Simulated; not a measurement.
**VSe2 (model structure): convergence and level of theory in optics**

How far do the settings move the optical read-outs of VSe2 (model structure)? The structure is a model built here, which may or may not match a known phase.

Method: DFT, PBE, plane-wave PAW, default files, scalar-relativistic, independent-particle optical response without local fields.

Most raw output is cut from this account.

## Step 1: The structure

The cell holds 3 atoms: 2 Se and 1 V. Its edges and angles: a = 3.379 Å, b = 3.379 Å, c = 30.067 Å, α = 90.0°, β = 90.0°, γ = 120.0°. All Ta replaced by V in a single layer of TaSe2. Vacuum lies along c. The height across the vacuum is the one that the program set for its solve, not the one typed.

## Step 2: Relaxation

Spectra hang on bond lengths, so the cell is first brought to its minimum.

This step: DFT, PBE, plane-wave PAW, default files, scalar-relativistic, relaxation.

File input.yaml:

```yaml
crystal:
  lattice:
    - [3.37887044, 0.0, 0.0]
    - [-1.68943522, 2.92618763, 0.0]
    - [0.0, 0.0, 19.25501811]
  atoms:
    - { symbol: Se, position: [0.0, 0.0, 0.58136971] }
    - { symbol: Se, position: [0.66666667, 0.33333333, 0.41863029] }
    - { symbol: V, position: [0.33333333, 0.66666667, 0.5], spin: 2.0 }
  periodic: [true, true, false]
magnetization:
  spin_polarized: true
kpoints:
  mp_grid: { grid: [9, 9, 1] }
scf:
  occupations: { method: fermi_dirac, width: 0.05 }
hamiltonian:
  xc: pbe
  pseudopotentials: { kind: paw }
output:
  forces: true
  stress: true
relax:
  f_tol: 0.02
  max_steps: 50
  cell: {}
```

The run is started by

```
dft run input.yaml --threads 4 --pin off --max-ram 8192MiB --backend cpu --events-out ev --progress --plain --runs-dir out
```

Elapsed: 11 s, on 4 threads of Intel Xeon 6975P-C (Granite Rapids), shared host; peak memory 0.81 GiB; 39 s of CPU time.

With the open boundary the program solves in a cell lengthened to 30.1 Å along the normal; volumes below are of that cell.

The steps of the relaxation:

```csv
step,energy less that of the first step (eV),largest force component (eV/Å),volume (Å³)
1,0.0000,0.0445,297.28
2,-0.0045,0.0343,292.94
3,-0.0047,0.0620,291.40
4,-0.0051,0.0034,291.19
5*,-0.0048,0.0032,291.19
```

Relaxation steps marked * repeat the geometry before them on a plane-wave basis chosen anew for their cell, so energy and pressure can jump there.

Forces are held to the 12 operations that the run works with; a distortion that breaks them can't arise in this run.

```csv
cell as run,before,after,change
a (Å),3.379,3.344,-1.0 %
b (Å),3.379,3.344,-1.0 %
```

Final coordinates:

```xyz
3
Lattice="3.3441 0.0000 0.0000 -1.6720 2.8960 0.0000 0.0000 0.0000 30.0671" Properties=species:S:1:pos:R:3
Se    0.0000    0.0000   11.2037
Se    1.6720    0.9653    8.0513
V     0.0000    1.9307    9.6275
```

The relaxation ends with a largest force component of 0.0032 eV/Å.

## Step 3: Spectrum

The spectrum is a sum over vertical transitions between filled and empty bands at the fixed density, so many empty bands are needed.

This step: DFT, PBE, plane-wave PAW, default files, scalar-relativistic, independent-particle optical response without local fields.

input.yaml, the sections that differ from step 2:

```yaml
crystal:
  lattice:
    - [3.3440551784, 0.0, 0.0]
    - [-1.6720275892, 2.8960367362, 0.0]
    - [0.0, 0.0, 18.15]
  atoms:
    - { symbol: Se, position: [0.0, 0.0, 0.5868425713] }
    - { symbol: Se, position: [0.6666666667, 0.3333333333, 0.4131574287] }
    - { symbol: V, position: [0.3333333333, 0.6666666667, 0.5], spin: 2.0 }
kpoints:
  mp_grid: { grid: [12, 12, 1] }
output:
  optics:
    e_range: [0, 12]
    de: 0.05
    sigma: 0.15
    drude_damping: 0.03
    nscf_kmesh: { grid: [21, 21, 1] }
    bands: { spectra_wanted_up_to: 12 }
# magnetization, scf, hamiltonian: as in step 2
# relax: removed
```

Wall time 29 s (4 threads); peak memory 2.1 GiB.

This step gave:

- magnetization: 0.6691 μB
- absolute magnetization: 0.9124 μB
- site moments: -0.04076, -0.04076, 0.6556 μB
- strongest absorbance peak: 10.13 eV
- peak absorbance: 16.46 %
- bands summed: 57
- spectra valid up to: 18.08 eV
- program's estimate of the k-sum error in Im epsilon: 0.3 %
- electrons in the f-sum: 18.76

Table of absorbance of the free sheet, E ∥ x or y by photon energy; read off at these points:

```csv
photon energy (eV),"absorbance of the free sheet, E ∥ x or y (%)"
0.500,3.59
0.750,6.39
1.000,7.05
1.250,10.6
1.350,12.4
1.500,10.2
1.750,5.53
2.000,4.78
2.250,5.75
2.500,8.15
2.750,8.51
3.000,9.34
3.250,10.8
3.500,14.8
3.600,15.3
3.750,14.5
4.000,12.0
4.250,12.3
4.450,13.8
4.500,13.6
4.750,12.1
5.000,9.96
5.250,9.14
5.500,5.77
5.750,4.31
6.000,4.85
6.250,5.58
6.500,4.70
6.750,3.84
7.000,3.88
7.250,4.33
7.500,5.98
7.750,9.21
8.000,10.0
8.250,10.3
8.500,10.3
8.750,11.7
9.000,13.4
9.250,13.6
9.500,14.1
9.750,14.8
10.000,15.4
10.150,16.4
10.250,15.8
10.500,13.6
10.750,11.5
11.000,9.60
11.250,9.37
11.500,10.2
11.750,8.54
12.000,7.75
```

## Step 4: Functional r2SCAN

r2SCAN is a meta-GGA; through the kinetic-energy density it tends to open gaps somewhat over a GGA.

This step: DFT, r2SCAN, plane-wave PAW, default files, scalar-relativistic, independent-particle optical response without local fields.

input.yaml, as its differences from that of step 3:

```diff
@@ -16,3 +16,3 @@
 hamiltonian:
-  xc: pbe
+  xc: r2scan
   pseudopotentials: { kind: paw }
```

Wall time 63 s (4 threads); peak memory 2.7 GiB.

This step gave:

- magnetization: 1.100 μB
- absolute magnetization: 1.805 μB
- site moments: -0.1245, -0.1245, 1.236 μB
- strongest absorbance peak: 10.82 eV
- peak absorbance: 17.29 %
- bands summed: 56
- spectra valid up to: 17.81 eV
- program's estimate of the k-sum error in Im epsilon: 0.42 %
- electrons in the f-sum: 19.51

The runs together. The absorbance of the free sheet by photon energy; read off at these points:

```csv
photon energy (eV),base run (%),functional r2SCAN (%)
0.500,3.59,3.75
0.750,6.39,2.75
1.000,7.05,3.61
1.250,10.6,6.46
1.350,12.4,9.62
1.500,10.2,14.4
1.550,8.86,14.8
1.750,5.53,13.1
2.000,4.78,7.83
2.250,5.75,5.14
2.500,8.15,7.05
2.750,8.51,5.55
3.000,9.34,7.90
3.250,10.8,7.61
3.500,14.8,11.0
3.600,15.3,13.0
3.750,14.5,12.5
4.000,12.0,12.8
4.250,12.3,14.2
4.450,13.8,13.9
4.500,13.6,13.6
4.750,12.1,12.7
5.000,9.96,11.0
5.250,9.14,10.8
5.500,5.77,9.79
5.750,4.31,6.64
6.000,4.85,5.83
6.250,5.58,4.06
6.500,4.70,4.15
6.750,3.84,4.58
7.000,3.88,4.17
7.250,4.33,3.58
7.500,5.98,4.46
7.750,9.21,5.02
8.000,10.0,4.57
8.250,10.3,5.46
8.500,10.3,8.15
8.750,11.7,9.63
9.000,13.4,10.8
9.250,13.6,11.4
9.500,14.1,12.2
9.750,14.8,13.9
10.000,15.4,13.6
10.150,16.4,14.1
10.250,15.8,14.7
10.500,13.6,16.2
10.750,11.5,17.1
10.800,11.1,17.3
11.000,9.60,16.2
11.250,9.37,14.2
11.500,10.2,11.9
11.750,8.54,10.5
12.000,7.75,9.86
```

The strongest peak goes from 10.1 to 10.8 eV, at 2.2 times the base run's time.

## Step 5: Uniaxial strain, x -4.0 %

How does the response follow a deformation of the cell?

This step: DFT, PBE, plane-wave PAW, default files, scalar-relativistic, independent-particle optical response without local fields.

input.yaml, as its differences from that of step 4:

```diff
@@ -2,4 +2,4 @@
   lattice:
-    - [3.3440551784, 0.0, 0.0]
-    - [-1.6720275892, 2.8960367362, 0.0]
+    - [3.2102929713, 0.0, 0.0]
+    - [-1.6051464856, 2.8960367362, 0.0]
     - [0.0, 0.0, 18.15]
@@ -16,3 +16,3 @@
 hamiltonian:
-  xc: r2scan
+  xc: pbe
   pseudopotentials: { kind: paw }
@@ -24,3 +24,3 @@
     drude_damping: 0.03
-    nscf_kmesh: { grid: [21, 21, 1] }
+    nscf_kmesh: { grid: [22, 22, 1] }
     bands: { spectra_wanted_up_to: 12 }
```

The job ended after 68 s (4 threads; peak memory 4.7 GiB; 4.4 min of CPU time).

This step gave:

| Quantity | Value |
| --- | --- |
| magnetization | 0.4536 μB |
| absolute magnetization | 0.6035 μB |
| site moments | -0.02407, -0.02407, 0.4308 μB |
| strongest absorbance peak | 10.28 eV |
| peak absorbance | 16.40 % |
| spectra valid up to | 17.94 eV |
| program's estimate of the k-sum error in Im epsilon | 0.05 % |
| electrons in the f-sum | 18.82 |

The atoms keep their fractional positions in the strained cell; they aren't relaxed.

The strongest peak goes from 10.1 to 10.3 eV, at 2.4 times the base run's time.

## Step 6: One more variant

In this try the input is made faulty on purpose, to show what that does.

input.yaml, as its differences from that of step 5:

```diff
@@ -2,4 +2,4 @@
   lattice:
-    - [3.2102929713, 0.0, 0.0]
-    - [-1.6051464856, 2.8960367362, 0.0]
+    - [3.3440551784, 0.0, 0.0]
+    - [-1.6720275892, 2.8960367362, 0.0]
     - [0.0, 0.0, 18.15]
@@ -15,2 +15,3 @@
   occupations: { method: fermi_dirac, width: 0.05 }
+  max_iter: 50
 hamiltonian:
@@ -24,3 +25,5 @@
     drude_damping: 0.03
-    nscf_kmesh: { grid: [22, 22, 1] }
+    nscf_kmesh: { grid: [21, 21, 1] }
     bands: { spectra_wanted_up_to: 12 }
+basis:
+  ecutwfc: "80 eV"
```

Elapsed: 12 s, on 4 threads; peak memory 1.2 GiB.

The run finished. A setting was moved off its sound value on purpose, so it serves as a test and not as the result.

The fault put into the input: a cutoff far too low (basis.ecutwfc = "80 eV").

The cure is to go back to the base run's input.

The strongest peak, at 10.1 eV before, now lies at 5.15 eV, in 42 % of the base run's time.

The runs together. Absorbance of the free sheet against photon energy; read off at these points:

```csv
photon energy (eV),sound run (%),this run (%)
0.500,3.59,0.681
0.750,6.39,2.15
1.000,7.05,0.992
1.250,10.6,3.23
1.350,12.4,4.22
1.500,10.2,6.02
1.750,5.53,7.27
2.000,4.78,5.09
2.250,5.75,2.99
2.500,8.15,1.93
2.750,8.51,1.70
3.000,9.34,3.10
3.250,10.8,2.99
3.500,14.8,2.27
3.600,15.3,2.22
3.750,14.5,3.04
4.000,12.0,2.70
4.250,12.3,6.55
4.450,13.8,10.8
4.500,13.6,11.2
4.750,12.1,12.1
5.000,9.96,14.5
5.150,9.92,16.0
5.250,9.14,15.1
5.500,5.77,9.97
5.750,4.31,10.7
6.000,4.85,13.2
6.100,5.36,14.0
6.250,5.58,13.2
6.500,4.70,12.4
6.750,3.84,11.5
7.000,3.88,9.20
7.250,4.33,11.0
7.500,5.98,8.43
7.750,9.21,9.83
8.000,10.0,11.4
8.250,10.3,8.88
8.500,10.3,5.24
8.750,11.7,4.10
9.000,13.4,2.61
9.250,13.6,2.00
9.500,14.1,2.16
9.750,14.8,1.53
10.000,15.4,0.753
10.150,16.4,0.523
10.250,15.8,0.508
10.500,13.6,0.434
10.750,11.5,1.40
11.000,9.60,2.11
11.250,9.37,3.50
11.500,10.2,4.64
11.750,8.54,7.66
12.000,7.75,6.66
```

## Step 7: Functional LDA

Another local or semilocal functional on the same cell shows how much of the result is the choice of functional.

This step: DFT, LDA, plane-wave PAW, default files, scalar-relativistic, independent-particle optical response without local fields.

input.yaml, as its differences from that of step 6:

```diff
@@ -15,5 +15,4 @@
   occupations: { method: fermi_dirac, width: 0.05 }
-  max_iter: 50
 hamiltonian:
-  xc: pbe
+  xc: lda
   pseudopotentials: { kind: paw }
@@ -27,3 +26 @@
     bands: { spectra_wanted_up_to: 12 }
-basis:
-  ecutwfc: "80 eV"
```

Elapsed: 30 s, on 4 threads; peak memory 2.1 GiB; 1.9 min of CPU time.

Read-outs, printed or worked out from the files:

```
magnetization                                       : 0.2567 μB
absolute magnetization                              : 0.3426 μB
site moments                                        : -0.01448, -0.01448, 0.2497 μB
strongest absorbance peak                           : 3.520 eV
peak absorbance                                     : 16.75 %
spectra valid up to                                 : 17.79 eV
program's estimate of the k-sum error in Im epsilon : 0.33 %
electrons in the f-sum                              : 18.68
```

The absorbance of the free sheet has structure finer than the step of the table below, so its rows give means over 0.5 eV, whole bins alone (the curve runs from 0.3 to 12 eV). Peaks (eV: height): base run 1.35: 12.4, 3.60: 15.3, 4.45: 13.8, 10.15: 16.4; functional LDA 1.20: 13.1, 3.50: 16.7, 4.45: 14.9, 10.10: 15.8.

The runs together. The absorbance of the free sheet by photon energy; means over each step:

```csv
photon energy (eV),base run (%),functional LDA (%)
1.0,7.58,9.26
1.5,9.53,8.15
2.0,5.03,5.97
2.5,7.69,7.87
3.0,9.46,10.0
3.5,14.0,14.9
4.0,12.5,11.6
4.5,13.1,13.7
5.0,10.3,9.57
5.5,6.09,6.02
6.0,4.95,5.19
6.5,4.72,4.73
7.0,3.92,3.82
7.5,6.28,7.25
8.0,9.97,10.4
8.5,10.6,10.6
9.0,13.2,12.6
9.5,14.1,13.7
10.0,15.4,15.0
10.5,13.6,13.2
11.0,9.86,9.60
11.5,9.72,9.32
```

The strongest peak, at 10.1 eV before, now lies at 3.52 eV (another peak of like height takes the lead), at about the same cost.

## Step 8: Cost and result

Missteps, static runs and runs along another axis are left out of this table.

Times are for 4 threads of Intel Xeon 6975P-C (Granite Rapids), shared host. The runs compared:

```csv
no.,run,strongest absorbance peak (eV),time,memory (GiB)
1,spectrum,10.13,29 s,2.1
2,functional r2SCAN,10.82,63 s,2.7
3,"uniaxial strain, x -4.0 %",10.28,68 s,4.7
4,functional LDA,3.520,30 s,2.1
```

## Step 9: Results

- strongest absorbance peak: 10.1 eV
- peak absorbance: 16.5 %

In the base run the highest peak of the absorbance, the carriers’ rise at the lowest energies apart, is 16.5 % of normally incident light, at 10.13 eV (E ∥ x, up to 12 eV). The carriers' damping of 0.03 eV is typed, not computed; it shapes the response at the lowest energies. The magnetic state comes from one start and need not be the lowest. In the base run the cell is 18.1 Å high, and the in-plane polarisability is (ε − 1) times that height over 4π; a run in another cell uses its own height. The Fermi-Dirac width of 0.05 eV acts as an electron temperature of 580 K in the carriers' term.

[Logs are printed without paths, hosts, clocks, repeated set-up lines and the standing remarks that a program may print on its own settings, such as how far it seeks lower states.]

[Hosts, paths, dates, database ids (printed as entryN), source tags and the programs' standing remarks are cut or masked in the printed files.]
